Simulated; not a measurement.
In doubt: one-shot GW on d or f shells is unsure, so the values of those runs are not to be relied on.

Si3NiP4 (I-42m), computed twice by G0W0.

The structure is tetragonal, space group I-42m (No. 121). The conventional cell has a = 5.160 Å, b = 5.160 Å, c = 10.350 Å, α = 90.00°, β = 90.00°, γ = 90.00°. Nearest to Si lie 4 P at 2.24 Å. Nearest to Si lie 4 P at 2.28 Å. Ni has 4 P at 2.16 Å nearest. Nearest to P lie 1 Ni at 2.16 Å and 3 Si at 2.24 to 2.28 Å. Farther neighbours are not listed.

```xyz
8
Lattice="-2.5799 2.5799 5.1750 2.5799 -2.5799 5.1750 2.5799 2.5799 -5.1750" Properties=species:S:1:pos:R:3 pbc="T T T"
Si    0.0000    0.0000    5.1750
Si    2.5799    0.0000    2.5875
Si    0.0000    2.5799    2.5875
Ni    0.0000    0.0000    0.0000
P    -1.3271    1.3271    3.9475
P     1.3271    1.3271    6.4025
P     1.3271   -1.3271    3.9475
P     1.2528    1.2528    1.2275
```

The cell and positions come from the Crystallography Open Database and are kept as given unless a step says otherwise. PAW set soft_2, made with PBE.

The first (start LDA, 4×4×4 mesh, 574 empty bands, screening to 150 eV; 1 × NVIDIA H100 80GB HBM3 (shared by 6 runs) with 3 threads of AMD EPYC 7R13 (Zen 3), shared host) gave, on its mesh: starting gap 0.29 eV, G0W0 gap 0.47 eV, RPA ε∞ (mean) 19.43, 58 s.

**Question.** The second changes start from LDA to LDA+U(Ni-d,4). What does it give?

It gave: starting gap 0.40 eV, G0W0 gap 0.42 eV, RPA ε∞ (mean) 17.73, 47 s. The G0W0 gap moves by −0.06 eV, +0.10 eV from the start and −0.16 eV from the correction. Σc changes by −0.44 eV at the valence top and −0.14 eV at the conduction bottom, and Σx − Vxc between them by −0.46 eV.

Limits: not at the basis limit; no spin polarisation; d states lean on the start; coarse k mesh.

[Paths, hosts, dates, memory and timing lines, banners, echoed tables and standing remarks are left out of the program output.]

[Logs are printed without paths, hosts, clocks, repeated set-up lines and the standing remarks that a program may print on its own settings, such as how far it seeks lower states.]

[Runs of the session that timed out or met a known fault of the program may be left out.]

[Cells called generated may have been cut or substituted from an entry of the Crystallography Open Database or the Materials Project.]

[Hosts, paths, dates, database ids (printed as entryN), source tags and the programs' standing remarks are cut or masked in the printed files.]
